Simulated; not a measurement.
# LiCl: what the settings do to the optical spectrum, part 2 of 2

How far do the settings move the optical read-outs of LiCl? The cell comes from an older database entry, whose edges can differ from later determinations, mostly by under a per cent.

DFT, PBE, plane-wave PAW, default files, scalar-relativistic, independent-particle optical response without local fields.

So far, electronic dielectric constant ε∞, mean over x, y and z (by symmetry where fewer were run): step 2 (spectrum) 3.25.

The database entry behind the starting cell differs from later determinations by our own check (0.1 to 0.3 % short, probably kX units), so it need not match the best structure at ambient conditions.

In doubt: masses and optical values from hybrid runs of this build are listed as unsure, which bears on optical spectra.

### Step 6. Functional r2SCAN

Against step 2, at the same geometry, the functional and the cutoff change.

One rung up from the GGA: a meta-GGA.

This step: DFT, r2SCAN, plane-wave PAW, default files, scalar-relativistic, independent-particle optical response without local fields.

Contents of input.yaml:

```yaml
crystal:
  lattice:
    - [0.0, 2.56477, 2.56477]
    - [2.56477, 0.0, 2.56477]
    - [2.56477, 2.56477, 0.0]
  atoms:
    - { symbol: Cl, position: [0.5, 0.5, 0.5] }
    - { symbol: Li, position: [0.0, 0.0, 0.0] }
kpoints:
  mp_grid: { grid: [8, 8, 8] }
scf:
  occupations: { method: fixed }
hamiltonian:
  xc: r2scan
  pseudopotentials: { kind: paw }
output:
  optics:
    e_range: [0, 20]
    de: 0.05
    sigma: 0.1
    nscf_kmesh: { grid: [10, 10, 10] }
    bands: { spectra_wanted_up_to: 20 }
```

Total energies of two functionals don't compare. The cutoff isn't typed and follows the default for these files.

On the command line:

```sh
$ dft run input.yaml --threads 4 --pin off --max-ram 8192MiB --backend cpu --events-out ev --progress --plain --runs-dir out
```

Numbers of over 12 decimals in the logs are rounded to 6 here.

What it wrote:

```text
[...]
Crystal: 2 atoms, lattice volume = 33.742 Å³
Basis set: ecut = 500 eV, 869 PW (Γ), exchange–correlation on 108×108×108 points (64 copies of the dense FFT grid, shifted against one another)
Bands: 9, of which v1, the nominal top of the filled ones, is band 5 counted from 1 (4 counted from 0)
[...]
k-points: 29 of 512
[...]
SCF 1 converged in 7 iterations: F = -1292.792786 eV  dr2 = 6.86e-12
[...]
SCF converged after 7 iterations
Free energy (F): -1292.792786 eV
[...]
Fermi energy:    1.326656 eV
[...]
(head of the table of spectra)
# eps_inf(xx yy zz) = 3.005132 3.005132 3.005132
# eps_inf_bands = all
# eps_inf_summed_bands(xx yy zz) = 2.992652 2.992652 2.992652
# eps_inf_completed(xx yy zz) = 3.005132 3.005132 3.005132
# k_sum = mesh_cells
# eps2_relative_error = 0.0007
# eps_inf_relative_error = 0.0039
# f_sum_n_eff(xx yy zz) = 7.643356 7.643356 7.643356 of n_electrons = 10.000000
# f_sum_n_eff_momentum_only(xx yy zz) = 8.747439 8.747439 8.747439
# n_bands = 21
# n_bands_set_by = photon_energy
# valid_up_to_ev = 30.489033
# evaluated_top_ev = 80.600000
# all_electron_strengths = true
# band_completion = completed
# lanczos_steps = 6
# wanted_up_to_ev = 20.000000
# change_inside_cells = 0.0001 (estimated)
```

Run time: 3.9 s. Hardware: 4 threads of Intel Xeon Platinum 8488C (Sapphire Rapids), shared host; peak memory 0.71 GiB.

Read-outs, printed or worked out from the files:

* electronic dielectric constant ε∞, mean over x, y and z (by symmetry where fewer were run): 3.005
* absorption onset, first axis (α over 10⁴ cm⁻¹, or the direct gap if that lies higher): 7.227 eV
* main peak of Im epsilon, first axis: 10.70 eV
* least direct gap on the mesh: 7.227 eV
* bands summed: 21
* spectra valid up to: 30.49 eV
* electrons in the f-sum: 7.643

The Im ε has structure finer than the step of the table below, so its rows give means over 1 eV, whole bins alone (the curve runs from 0 to 20 eV). Peaks (eV: height): base run 9.1: 7.93, 9.8: 8.38; functional r2SCAN 9.8: 7.71, 10.7: 7.93.

The runs together. Table of Im ε by photon energy; means over each step:

| photon energy (eV) | base run | functional r2SCAN |
| --- | --- | --- |
| 5 | 0 | 0 |
| 6 | 0.0427 | 0 |
| 7 | 1.94 | 0.0714 |
| 8 | 4.25 | 2.31 |
| 9 | 5.74 | 4.11 |
| 10 | 6.86 | 5.67 |
| 11 | 5.59 | 6.98 |
| 12 | 4.06 | 5.03 |
| 13 | 1.99 | 3.55 |
| 14 | 0.953 | 1.87 |
| 15 | 0.713 | 0.963 |
| 16 | 0.722 | 0.696 |
| 17 | 0.781 | 0.713 |
| 18 | 0.651 | 0.767 |
| 19 | 0.666 | 0.611 |

ε∞ goes from 3.25 to 3.01, the least direct gap goes from 6.33 to 7.23 eV, the onset goes from 6.33 to 7.23 eV and the main peak goes from 9.87 to 10.7 eV, at 1.6 times the base run's time.

### Step 7. Static response with local fields, r2SCAN

A static field by perturbation theory: the induced potential is included, and the Born charges come with it.

This step: DFT, r2SCAN, plane-wave PAW, default files, scalar-relativistic, static field response by perturbation theory with local fields.

input.yaml, the sections that differ from step 6:

```yaml
dielectric: {}
# crystal, kpoints, scf, hamiltonian: as in step 6
# output: removed
```

What it wrote:

```text
[...]
Crystal: 2 atoms, lattice volume = 33.742 Å³
Basis set: ecut = 500 eV, 869 PW (Γ), exchange–correlation on 108×108×108 points (64 copies of the dense FFT grid, shifted against one another)
Bands: 9, of which v1, the nominal top of the filled ones, is band 5 counted from 1 (4 counted from 0)
[...]
k-points: 59 of 512 (irreducible under 8 space group operations, time reversal used)
[...]
SCF 1 converged in 7 iterations: F = -1292.792786 eV  dr2 = 8.46e-12
[...]
DFPT response loops at Γ: preconditioner auto → none (the input reference at scf.mixing.eps_inf says where Resta's filter doesn't serve); β = 0.50; Broyden in place of MSR1
SCF converged after 7 iterations
Free energy (F): -1292.792786 eV
[...]
Fermi energy:    1.326656 eV
[...]
ε∞ (high-frequency dielectric tensor):
[...]
```

Elapsed: 2.3 s, on 4 threads; peak memory 0.61 GiB.

Read-outs, printed or worked out from the files:

```
electronic dielectric constant ε∞, mean over x, y and z (by symmetry where fewer were run) : 2.815
```

ε∞ with local fields:

```
2.81 0.00 0.00
0.00 2.81 0.00
0.00 0.00 2.81
```

Diagonal elements. Born, by row:

| atom | Z*xx (e) | Z*yy (e) | Z*zz (e) |
| --- | --- | --- | --- |
| Cl1 | -1.173 | -1.173 | -1.173 |
| Li2 | 1.173 | 1.173 | 1.173 |

The ε∞ with local fields is isotropic, 2.81.

### Step 8. Cost and result

Missteps, static runs and runs along another axis are left out of this table.

Times are for 4 threads of Intel Xeon Platinum 8488C (Sapphire Rapids), shared host. The runs compared:

| no. | run | electronic dielectric constant ε∞, mean over x, y and z (by symmetry where fewer were run) | least direct gap on the mesh (eV) | time | memory (GiB) |
| --- | --- | --- | --- | --- | --- |
| 1 | spectrum | 3.246 | 6.328 | 2.5 s | 0.60 |
| 2 | base functional on a coarse mesh, 8×8×8 (k not converged) | 3.230 | 6.328 | 0.76 s | 0.29 |
| 3 | hybrid HSE06 (k not converged) | 2.852 | 7.725 | 2.1 min | 0.91 |
| 4 | functional LDA | 3.389 | 5.986 | 2.7 s | 0.62 |
| 5 | functional r2SCAN | 3.005 | 7.227 | 3.9 s | 0.71 |

### Step 9. Outcome

```json
{"electronic dielectric constant ε∞, mean over x, y and z (by symmetry where fewer were run) (independent particles)": "3.25", "absorption onset, first axis (α over 10⁴ cm⁻¹, or the direct gap if that lies higher)": "6.33 eV", "main peak of Im epsilon, first axis": "9.87 eV", "electronic dielectric constant ε∞, mean over x, y and z (by symmetry where fewer were run) (static response with local fields, r2SCAN)": "2.81"}
```

ε∞ moves most in “hybrid HSE06, against base functional on a coarse mesh, 8×8×8” (-12 %), “functional r2SCAN” (-7 %) and “functional LDA” (+4 %). Absorption passes 10⁴ cm⁻¹ from the direct gap on, 6.33 eV, in the ultraviolet, so the visible is passed. Across the runs of step 8 the electronic dielectric constant ε∞, mean over x, y and z (by symmetry where fewer were run) runs from 2.85 (hybrid HSE06 (k not converged)) to 3.39 (functional LDA), while the wall time spans a factor of 165. In the base spectrum excitons and phonon-assisted transitions are missing, and so are local fields; PBE gaps are as a rule too small, which pulls the onset down and ε∞ up. In the base run ε includes the program's bounded estimate of what the bands above those summed add.

[Logs are printed without paths, hosts, clocks, repeated set-up lines and the standing remarks that a program may print on its own settings, such as how far it seeks lower states.]

[Hosts, paths, dates, database ids (printed as entryN), source tags and the programs' standing remarks are cut or masked in the printed files.]
